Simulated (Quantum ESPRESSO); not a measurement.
# Angle-resolved view of the (211) face of fcc Al (16-atom slab), part 6 of 7

Wanted: the bands by layer, the work function or ionisation potential, and valence spectra of the (211) face of fcc Al (16-atom slab).

Quantum ESPRESSO 7.5; DFT, PBEsol, plane waves, ultrasoft GBRV pseudopotentials, scalar-relativistic.

So far, work function, upper face (eV): step 7 (planar potential and vacuum level) 4.19.

## (8) Projected DOS and spectra (continued)

Shapes are the site's partial DOS without matrix elements, which overweights lines from ligand s bands. Intensity against emission energy less the core level's binding energy, zero at the Fermi level; read off at these points; values in % of the unpolarised maximum:

| emission energy less the core level's binding energy (eV) | Al K-beta | Al K-beta, E along x | Al K-beta, E along y | Al K-beta, E along z | Al L2,3 |
| --- | --- | --- | --- | --- | --- |
| -11.00 | 6.67 | 6.77 | 6.75 | 6.48 | 14.3 |
| -10.50 | 11.7 | 11.9 | 11.9 | 11.3 | 27.6 |
| -10.00 | 18.2 | 18.7 | 18.6 | 17.3 | 36.2 |
| -9.50 | 24.8 | 25.5 | 25.3 | 23.8 | 40.5 |
| -9.00 | 31.3 | 32.2 | 31.8 | 29.8 | 45.4 |
| -8.50 | 37.1 | 38.5 | 38.0 | 34.6 | 47.5 |
| -8.00 | 43.0 | 43.9 | 43.6 | 41.3 | 52.8 |
| -7.50 | 47.7 | 50.0 | 48.9 | 44.2 | 55.4 |
| -7.00 | 52.0 | 54.6 | 53.8 | 47.5 | 58.4 |
| -6.50 | 57.2 | 59.6 | 58.4 | 53.5 | 64.7 |
| -6.00 | 61.3 | 64.9 | 63.0 | 56.0 | 67.8 |
| -5.50 | 63.4 | 68.2 | 66.9 | 55.0 | 67.4 |
| -5.00 | 68.9 | 75.3 | 72.2 | 59.2 | 77.8 |
| -4.50 | 73.7 | 78.2 | 77.8 | 65.0 | 81.5 |
| -4.00 | 78.4 | 86.3 | 81.9 | 67.0 | 78.2 |
| -3.50 | 84.8 | 90.2 | 86.1 | 78.0 | 77.0 |
| -3.00 | 91.7 | 92.0 | 92.3 | 90.5 | 75.7 |
| -2.50 | 96.3 | 101 | 94.2 | 93.3 | 77.0 |
| -2.00 | 95.4 | 96.2 | 95.9 | 94.1 | 77.8 |
| -1.50 | 95.5 | 87.3 | 93.8 | 105 | 76.3 |
| -1.17 | 99.9 | 89.9 | 92.6 | 117 | 97.1 |
| -1.07 | 99.7 | 89.3 | 92.4 | 117 | 99.7 |
| -1.00 | 98.9 | 88.1 | 92.1 | 116 | 97.5 |
| -0.50 | 91.9 | 83.2 | 88.1 | 102 | 98.0 |
| 0.00 | 52.1 | 44.5 | 46.8 | 55.1 | 42.8 |
| 0.50 | 14.0 | 12.3 | 12.9 | 14.7 | 1.42 |
| 1.00 | 6.90 | 6.35 | 6.55 | 7.26 | 0.950 |

The spectra weight each projected shell by its atomic cross section (Dirac–Hartree–Slater) and angular factor, for linear light with the analyser at 10° from the polarisation. Broadening, on top of any smearing of the DOS itself: a Gaussian of 0.3 eV and a Lorentzian of 0.05 eV plus 0.05 times the binding energy (full widths), Fermi edge at 300 K. Each atom is damped by exp[−depth/(λ cos θ)], θ = 45° from the normal, λ from the universal curve. Curves are cut 10 eV under the photon energy, above any shell that the free atom's threshold puts out of reach, or at the lower edge of the window: 11.2 eV at 21.2 eV, 11.4 eV at 60 eV, 11.4 eV at 1486.7 eV and 11.4 eV at 8047.8 eV. Dipole terms alone, which is rough above 3 keV; no background, satellites or final-state effects.

How the area divides among the shells (%):

| shell | 21.2 eV | 60 eV | 1486.7 eV | 8047.8 eV |
| --- | --- | --- | --- | --- |
| Al 3s | 80.7 | 45.4 | 86.9 | 98.0 |
| Al 3p | 19.3 | 54.6 | 13.1 | 2.0 |

Cross sections used, in Mb an electron:

| shell | 21.2 eV | 60 eV | 1486.7 eV | 8047.8 eV |
| --- | --- | --- | --- | --- |
| Al 3s | 0.15 | 0.11 | 3.5e-4 | 4.3e-6 |
| Al 3p | 0.070 | 0.084 | 4.0e-5 | 1.0e-7 |

At the Fermi level the DOS is 6.49 states/eV a cell, and on the broadened curves Al 3p holds 68 % of the total there.

## (9) Bands by layer

The bands are solved at chosen points on the fixed potential, and their plane-wave coefficients give each state's share by layer.

bands.in reads:

```
&control
  calculation = 'bands'
  prefix = 'pes'
  outdir = './tmp'
  pseudo_dir = './pp'
  verbosity = 'high'
/
&system
  ibrav = 0
  nat = 16
  ntyp = 1
  ecutwfc = 40.0
  ecutrho = 200.0
  occupations = 'smearing'
  nbnd = 41
  smearing = 'fd'
  degauss = 0.00367
/
&electrons
  conv_thr = 9.6e-08
  mixing_beta = 0.3
  electron_maxstep = 120
  mixing_mode = 'local-TF'
  diago_full_acc = .true.
/
ATOMIC_SPECIES
Al 26.9815 al_pbesol_v1.uspp.F.UPF
CELL_PARAMETERS angstrom
 2.863506460 0.000000000 0.000000000
 -5.727012930 7.014130450 0.000000000
 0.000000000 0.000000000 26.399344750
ATOMIC_POSITIONS crystal
Al 0.703536750 0.851768370 0.731788170
Al 0.542910680 0.521455340 0.702261710
Al 0.379300320 0.189650160 0.674802560
Al 0.205506070 0.852753030 0.639491290
Al 0.042948250 0.521474130 0.608677820
Al 0.875000000 0.187500000 0.578280640
Al 0.708333330 0.854166670 0.546968390
Al 0.541666670 0.520833330 0.515656130
Al 0.375000000 0.187500000 0.484343870
Al 0.208333330 0.854166670 0.453031610
Al 0.041666670 0.520833330 0.421719360
Al 0.873722270 0.186861140 0.391322190
Al 0.711155920 0.855577960 0.360508670
Al 0.537366000 0.518683000 0.325197450
Al 0.373758280 0.186879140 0.297738270
Al 0.213126850 0.856563420 0.268211870
K_POINTS crystal
35
 0.50000000 0.00000000 0.00000000 1
 0.45000000 0.00000000 0.00000000 1
 0.40000000 0.00000000 0.00000000 1
 0.35000000 0.00000000 0.00000000 1
 0.30000000 0.00000000 0.00000000 1
 0.25000000 0.00000000 0.00000000 1
 ! [... 27 more points ...]
 0.37500000 -0.37500000 0.00000000 1
 0.43750000 -0.43750000 0.00000000 1
```

The run is started by

```console
> OMP_NUM_THREADS=1 mpirun -n 4 pw.x -nk 4 -in bands.in > bands.out
```

Log:

```text
[banner, memory and clock lines left out]
Program PWSCF v.7.5 starts

          URL

     Atomic positions and unit cell read from directory:
     ./tmp/pes.save/

     Message from routine setup:
     using ibrav=0 with symmetry is DISCOURAGED, use correct ibrav instead

     G-vector sticks info

     bravais-lattice index     =            0
     lattice parameter (alat)  =       5.4112  a.u.
     unit-cell volume          =    3578.1765 (a.u.)^3
     number of atoms/cell      =           16
     number of atomic types    =            1
     number of electrons       =        48.00
     number of Kohn-Sham states=           41
     kinetic-energy cutoff     =      40.0000  Ry
     charge density cutoff     =     200.0000  Ry
     Exchange-correlation= SLA  PW   PSX  PSC
                           (   1   4  10   8   0   0   0)

     celldm(1)=   5.411243  celldm(2)=   0.000000  celldm(3)=   0.000000
     celldm(4)=   0.000000  celldm(5)=   0.000000  celldm(6)=   0.000000

     crystal axes: (cart. coord. in units of alat)
               a(1) = (   1.000000   0.000000   0.000000 )
               a(2) = (  -2.000000   2.449490   0.000000 )
               a(3) = (   0.000000   0.000000   9.219237 )

     reciprocal axes: (cart. coord. in units 2 pi/alat)
               b(1) = (  1.000000  0.816496 -0.000000 )
               b(2) = (  0.000000  0.408248  0.000000 )
               b(3) = (  0.000000 -0.000000  0.108469 )

     PseudoPot. # 1 for Al read from file:
     ./pp/al_pbesol_v1.uspp.F.UPF
     Pseudo is Ultrasoft + core correction, Zval =  3.0
     Generated by new atomic code, or converted to UPF format
     Using radial grid of  893 points,  3 beta functions with:
                l(1) =   0
                l(2) =   1
                l(3) =   2
     Q(r) pseudized with  8 coefficients,  rinner =    0.900   0.900   0.900
                                                       0.900   0.900

     atomic species   valence    mass     pseudopotential
     Al                3.00    26.98150     Al( 1.00)

      2 Sym. Ops. (no inversion) found

                                    s                        frac. trans.

      isym =  1     identity

 cryst.   s( 1) = (     1          0          0      )
                  (     0          1          0      )
                  (     0          0          1      )

 cart.    s( 1) = (  1.0000000 -0.0000000  0.0000000 )
                  (  0.0000000  1.0000000  0.0000000 )
                  (  0.0000000  0.0000000  1.0000000 )

      isym =  2     inv. 180 deg rotation - cart. axis [1,0,0]

 cryst.   s( 2) = (    -1          0          0      )
                  (     4          1          0      )
                  (     0          0          1      )

 cart.    s( 2) = ( -1.0000000 -0.0000000  0.0000000 )
                  (  0.0000000  1.0000000  0.0000000 )
                  (  0.0000000  0.0000000  1.0000000 )

   Cartesian axes

     site n.     atom                  positions (alat units)
         1        Al     tau(   1) = (  -1.0000000   2.0863981   6.7465286  )
         2        Al     tau(   2) = (  -0.5000000   1.2772996   6.4743172  )
         3        Al     tau(   3) = (  -0.0000000   0.4645462   6.2211647  )
         4        Al     tau(   4) = (  -1.5000000   2.0888100   5.8956218  )
         5        Al     tau(   5) = (  -1.0000000   1.2773457   5.6115451  )
         6        Al     tau(   6) = (   0.5000000   0.4592794   5.3313063  )
         7        Al     tau(   7) = (  -1.0000000   2.0922727   5.0426312  )
         8        Al     tau(   8) = (  -0.5000000   1.2757760   4.7539561  )
         9        Al     tau(   9) = (  -0.0000000   0.4592794   4.4652809  )
        10        Al     tau(  10) = (  -1.5000000   2.0922727   4.1766058  )
        11        Al     tau(  11) = (  -1.0000000   1.2757760   3.8879307  )
        12        Al     tau(  12) = (   0.5000000   0.4577145   3.6076920  )
        13        Al     tau(  13) = (  -1.0000000   2.0957297   3.3236149  )
        14        Al     tau(  14) = (  -0.5000000   1.2705088   2.9980724  )
        15        Al     tau(  15) = (  -0.0000000   0.4577586   2.7449197  )
        16        Al     tau(  16) = (  -1.5000000   2.0981435   2.4727088  )

   Crystallographic axes

     site n.     atom                  positions (cryst. coord.)
[...]
9        Al     tau(   9) = (  0.3750000  0.1875000  0.4843439  )
        10        Al     tau(  10) = (  0.2083333  0.8541667  0.4530316  )
        11        Al     tau(  11) = (  0.0416667  0.5208333  0.4217194  )
        12        Al     tau(  12) = (  0.8737223  0.1868611  0.3913222  )
        13        Al     tau(  13) = (  0.7111559  0.8555780  0.3605087  )
        14        Al     tau(  14) = (  0.5373660  0.5186830  0.3251974  )
        15        Al     tau(  15) = (  0.3737583  0.1868791  0.2977383  )
        16        Al     tau(  16) = (  0.2131269  0.8565634  0.2682119  )

     number of k points=    35  Fermi-Dirac smearing, width (Ry)=  0.0037
                       cart. coord. in units 2pi/alat
        k(    1) = (   0.5000000   0.4082482   0.0000000), wk =   0.0571429
        k(    2) = (   0.4500000   0.3674234   0.0000000), wk =   0.0571429
        k(    3) = (   0.4000000   0.3265986   0.0000000), wk =   0.0571429
        k(    4) = (   0.3500000   0.2857738   0.0000000), wk =   0.0571429
        k(    5) = (   0.3000000   0.2449489   0.0000000), wk =   0.0571429
        k(    6) = (   0.2500000   0.2041241   0.0000000), wk =   0.0571429
        k(    7) = (   0.2000000   0.1632993   0.0000000), wk =   0.0571429
        k(    8) = (   0.1500000   0.1224745   0.0000000), wk =   0.0571429
        k(    9) = (   0.1000000   0.0816496   0.0000000), wk =   0.0571429
        k(   10) = (   0.0500000   0.0408248   0.0000000), wk =   0.0571429
        k(   11) = (   0.0000000   0.0000000   0.0000000), wk =   0.0571429
        k(   12) = (   0.0000000   0.0510310   0.0000000), wk =   0.0571429
        k(   13) = (   0.0000000   0.1020621   0.0000000), wk =   0.0571429
        k(   14) = (   0.0000000   0.1530931   0.0000000), wk =   0.0571429
        k(   15) = (   0.0000000   0.2041241   0.0000000), wk =   0.0571429
        k(   16) = (   0.5000000   0.6123724   0.0000000), wk =   0.0571429
[...]
cryst. coord.
[...]
k(   28) = (   0.0714286   0.0714286   0.0000000), wk =   0.0571429
        k(   29) = (   0.0357143   0.0357143   0.0000000), wk =   0.0571429
        k(   30) = (   0.0625000  -0.0625000   0.0000000), wk =   0.0571429
        k(   31) = (   0.1250000  -0.1250000   0.0000000), wk =   0.0571429
        k(   32) = (   0.1875000  -0.1875000   0.0000000), wk =   0.0571429
        k(   33) = (   0.3125000  -0.3125000   0.0000000), wk =   0.0571429
        k(   34) = (   0.3750000  -0.3750000   0.0000000), wk =   0.0571429
        k(   35) = (   0.4375000  -0.4375000   0.0000000), wk =   0.0571429

     Dense  grid:   170795 G-vectors     FFT dimensions: (  25,  80, 225)

     Smooth grid:   122229 G-vectors     FFT dimensions: (  24,  72, 216)

     Dynamical RAM for                 wfc:       9.56 MB

     Dynamical RAM for     wfc (w. buffer):       9.56 MB

     Dynamical RAM for           str. fact:       2.61 MB

     Dynamical RAM for           local pot:       0.00 MB

     Dynamical RAM for          nlocal pot:      33.59 MB

     Dynamical RAM for                qrad:       0.32 MB

     Dynamical RAM for          rho,v,vnew:      18.12 MB

     Dynamical RAM for           G-vectors:      10.71 MB

     Dynamical RAM for          h,s,v(r/c):       0.31 MB

     Dynamical RAM for          <psi|beta>:       0.09 MB

     Dynamical RAM for                 psi:      19.13 MB

     Dynamical RAM for                hpsi:      19.13 MB

     Dynamical RAM for                spsi:      19.13 MB

     Dynamical RAM for      wfcinit/wfcrot:      19.16 MB

     Dynamical RAM for           addusdens:      51.47 MB

     The potential is recalculated from file :
     ./tmp/pes.save/charge-density

     negative rho (up, down):  4.148E-04 0.000E+00
     Starting wfcs are   64 randomized atomic wfcs

     Band Structure Calculation
     Davidson diagonalization with overlap

     Computing kpt #:     1  of     9 on this pool

     Computing kpt #:     2  of     9 on this pool

     Computing kpt #:     3  of     9 on this pool

     Computing kpt #:     4  of     9 on this pool

     Computing kpt #:     5  of     9 on this pool

     Computing kpt #:     6  of     9 on this pool

     Computing kpt #:     7  of     9 on this pool

     Computing kpt #:     8  of     9 on this pool

     Computing kpt #:     9  of     9 on this pool

     ethr =  2.00E-10,  avg # of iterations = 52.8

     End of band structure calculation

          k = 0.5000 0.4082 0.0000 ( 15190 PWs)   bands (ev):

    -4.6459  -4.6458  -4.0674  -4.0674  -3.1818  -3.1818  -2.0548  -2.0548
    -1.7930  -1.7930  -1.7575  -1.7575  -1.3214  -1.3214  -1.1840  -1.1840
    -0.7267  -0.7267  -0.3229  -0.3229   0.1490   0.1490   0.6762   0.6762
     1.1856   1.1856   1.5470   1.5470   2.2168   2.2168   2.8309   2.8309
     3.0773   3.0773   3.9274   3.9274   4.2113   4.2113   5.1689   5.1689
     5.6514

          k = 0.4500 0.3674 0.0000 ( 15179 PWs)   bands (ev):

    -5.4515  -4.8702  -3.9820  -3.7005  -3.1276  -3.1263  -2.8437  -2.5177
    -2.2509  -1.9905  -1.7350  -1.4799  -1.4287  -1.2914  -1.1084  -0.9458
    -0.6431  -0.3951  -0.3419   0.1180   0.2779   0.5009   0.6114   1.0286
     1.2619   1.3166   1.3984   2.0100   2.1219   2.5268   2.6163   2.8265
     3.0319   3.5121   3.7557   4.2020   4.3815   4.5319   4.8921   5.0253
     5.2001

          k = 0.4000 0.3266 0.0000 ( 15208 PWs)   bands (ev):

    -6.1145  -5.5329  -4.6509  -4.3432  -3.7788  -3.4627  -2.8585  -2.6157
    -2.0677  -2.0567  -2.0276  -1.6595  -1.4435  -1.1663  -0.9556  -0.7637
    -0.4127  -0.3242  -0.0088   0.0873   0.5988   1.0472   1.0619   1.3935
     1.5695   1.8443   1.9590   2.0634   2.4027   2.6734   2.9055   3.0879
     3.4397   3.5262   3.6231   3.7744   4.2018   4.4920   4.6416   4.7620
     5.1827

          k = 0.3500 0.2858 0.0000 ( 15258 PWs)   bands (ev):

    -6.6329  -6.0554  -5.4510  -5.1775  -4.8221  -4.1071  -3.8058  -2.8289
[...]
4.8965

          k = 0.3000 0.2449 0.0000 ( 15285 PWs)   bands (ev):

[...]
5.7515

          k = 0.2500 0.2041 0.0000 ( 15272 PWs)   bands (ev):

[...]
5.9790

          k = 0.2000 0.1633 0.0000 ( 15286 PWs)   bands (ev):

[...]
6.4109

          k = 0.1500 0.1225 0.0000 ( 15328 PWs)   bands (ev):

[...]
6.4706

          k = 0.1000 0.0816 0.0000 ( 15361 PWs)   bands (ev):

[...]
6.7903

          k = 0.0500 0.0408 0.0000 ( 15345 PWs)   bands (ev):

[...]
6.8500

          k = 0.0000 0.0000 0.0000 ( 15381 PWs)   bands (ev):

[...]
6.8955

          k = 0.0000 0.0510 0.0000 ( 15367 PWs)   bands (ev):

[...]
7.0901

          k = 0.0000 0.1021 0.0000 ( 15353 PWs)   bands (ev):

[...]
7.3577

          k = 0.0000 0.1531 0.0000 ( 15324 PWs)   bands (ev):

[...]
7.6050

          k = 0.0000 0.2041 0.0000 ( 15302 PWs)   bands (ev):

[...]
7.7662

          k = 0.5000 0.6124 0.0000 ( 15216 PWs)   bands (ev):

[...]
4.5591

[...]
k = 0.0714 0.0875 0.0000 ( 15364 PWs)   bands (ev):

[...]
6.8260

          k = 0.0357 0.0437 0.0000 ( 15355 PWs)   bands (ev):

[...]
6.8550

          k = 0.0625 0.0255 0.0000 ( 15344 PWs)   bands (ev):

[...]
6.8324

          k = 0.1250 0.0510 0.0000 ( 15362 PWs)   bands (ev):

[...]
6.5375

          k = 0.1875 0.0765 0.0000 ( 15340 PWs)   bands (ev):

[...]
6.2277

          k = 0.3125 0.1276 0.0000 ( 15258 PWs)   bands (ev):

[...]
5.3227

          k = 0.3750 0.1531 0.0000 ( 15255 PWs)   bands (ev):

[...]
-0.3528  -0.2918   0.1353   0.5449   0.6606   0.7571   1.0247   1.3787
     1.4837   1.8194   1.9605   2.3425   2.4482   2.7881   2.9448   3.2603
     3.3924   3.5448   3.6808   3.9623   4.0090   4.5896   4.7387   4.8370
     5.0452

          k = 0.4375 0.1786 0.0000 ( 15212 PWs)   bands (ev):

    -5.1217  -4.7668  -4.5359  -4.1645  -3.6572  -3.2427  -2.9457  -2.6088
    -2.5148  -2.3665  -2.0160  -2.0022  -1.4953  -1.1631  -1.0380  -0.4343
    -0.3400  -0.0718   0.2784   0.5419   0.8960   0.9526   1.2925   1.3302
     1.7621   2.0917   2.2034   2.2418   2.4994   2.7296   2.9684   3.0406
     3.1548   3.3523   3.5639   3.6888   3.8569   4.0351   4.1659   4.3682
     4.4327

     XML data file, pseudopotentials, collected wavefunctions

                                        0.00s GPU  (     492 calls)
```

The job ended after 2.5 min (4 MPI ranks of Arm Neoverse V1, shared host).

A(k,E), total over k along the path and E. Zero: Fermi level.

Values in eV⁻¹, 12 rows by 16 columns, each cell a mean:
```
3.8 4.2 3.7 2.7 3.6 2.2 3.8 4.5 4.4 3.9 3.1 2.4 3.4 3.8 4.1 4.7
3.6 3.9 4.1 2.8 3.2 1.8 4.4 5.0 4.7 4.6 3.5 2.2 3.7 3.4 4.0 5.5
3.9 4.5 3.0 2.4 2.9 2.6 5.1 4.6 4.3 3.6 2.0 2.5 3.0 3.0 4.1 6.1
4.1 4.3 4.0 2.1 2.3 1.7 3.8 4.3 4.1 4.0 2.5 1.8 2.1 3.1 4.2 4.3
3.8 4.1 3.1 3.0 1.6 3.0 2.9 3.5 3.4 3.1 2.7 3.2 1.4 2.0 4.2 3.5
4.3 4.3 3.2 2.0 1.7 2.4 2.7 3.9 2.8 2.8 2.5 2.1 1.9 2.1 3.5 3.2
5.4 3.8 3.5 2.1 2.1 2.6 3.2 3.9 3.0 1.9 3.5 2.3 2.0 1.7 2.9 3.6
5.0 2.9 2.1 1.5 1.5 2.1 3.5 4.1 2.5 2.4 2.9 1.5 1.5 1.9 2.7 3.2
2.9 1.8 1.8 2.6 2.1 2.5 3.7 3.3 2.9 2.2 2.0 2.6 2.0 1.9 1.8 3.7
2.4 1.8 1.2 1.9 1.9 1.9 3.9 2.5 3.0 2.3 1.4 1.8 1.9 2.4 1.8 3.8
2.0 1.9 1.6 2.3 2.5 2.0 1.3 2.1 2.0 1.5 1.2 2.4 2.5 2.5 1.8 1.9
0.9 1.9 1.7 1.7 2.5 1.3 0.7 1.2 1.2 1.8 1.3 1.5 2.8 2.0 2.1 0.9
```
Columns: k along the path (Å⁻¹) from 0 to 4.78 (not evenly spaced); rows upwards: E (eV) from -7.7 to 2.65.

A(k,E), top over k along the path and E. Zero: Fermi level.

Values in eV⁻¹, 12 rows by 16 columns, each cell a mean:
```
1.16 1.18 1.00 0.73 1.01 0.66 1.11 1.27 1.11 1.05 0.80 0.66 1.01 0.94 1.12 1.33
1.06 1.04 1.14 0.78 0.94 0.50 1.28 1.36 1.27 1.28 0.92 0.64 1.03 0.99 1.08 1.57
1.09 1.24 0.78 0.71 0.68 0.78 1.28 1.22 1.14 0.94 0.55 0.75 0.68 0.81 1.18 1.50
1.11 1.21 1.09 0.57 0.58 0.50 0.93 1.09 1.08 1.09 0.71 0.50 0.53 0.76 1.17 1.05
1.05 1.09 0.88 0.82 0.46 0.88 0.76 0.96 0.91 0.76 0.83 0.89 0.40 0.52 1.01 0.88
1.18 1.05 0.85 0.54 0.56 0.63 0.74 1.02 0.74 0.71 0.72 0.54 0.62 0.63 0.94 0.84
1.37 0.96 0.81 0.61 0.61 0.70 0.86 0.98 0.75 0.52 0.93 0.66 0.58 0.49 0.69 0.92
1.01 0.60 0.53 0.44 0.40 0.59 0.94 0.97 0.64 0.69 0.69 0.44 0.40 0.52 0.64 0.87
0.73 0.44 0.43 0.72 0.57 0.68 0.96 0.78 0.79 0.52 0.45 0.72 0.56 0.54 0.44 0.92
0.57 0.48 0.31 0.47 0.54 0.44 0.77 0.61 0.67 0.54 0.35 0.44 0.53 0.64 0.46 0.83
0.38 0.49 0.42 0.55 0.71 0.47 0.26 0.44 0.41 0.42 0.32 0.58 0.72 0.61 0.53 0.40
0.15 0.47 0.52 0.46 0.60 0.34 0.17 0.25 0.32 0.45 0.37 0.39 0.67 0.51 0.53 0.15
```
Columns: k along the path (Å⁻¹) from 0 to 4.78 (not evenly spaced); rows upwards: E (eV) from -7.7 to 2.65.

(Continued in part 7 of 7.)

[Logs are printed without paths, hosts, clocks, repeated set-up lines and the standing remarks that a program may print on its own settings, such as how far it seeks lower states.]

[Hosts, paths, dates, database ids (printed as entryN), source tags and the programs' standing remarks are cut or masked in the printed files.]

[Maps of the electrostatic potential energy from the unnamed code leave out the sawtooth potential of an applied field or a dipole correction, so their vacuum need not be flat; work functions include it.]
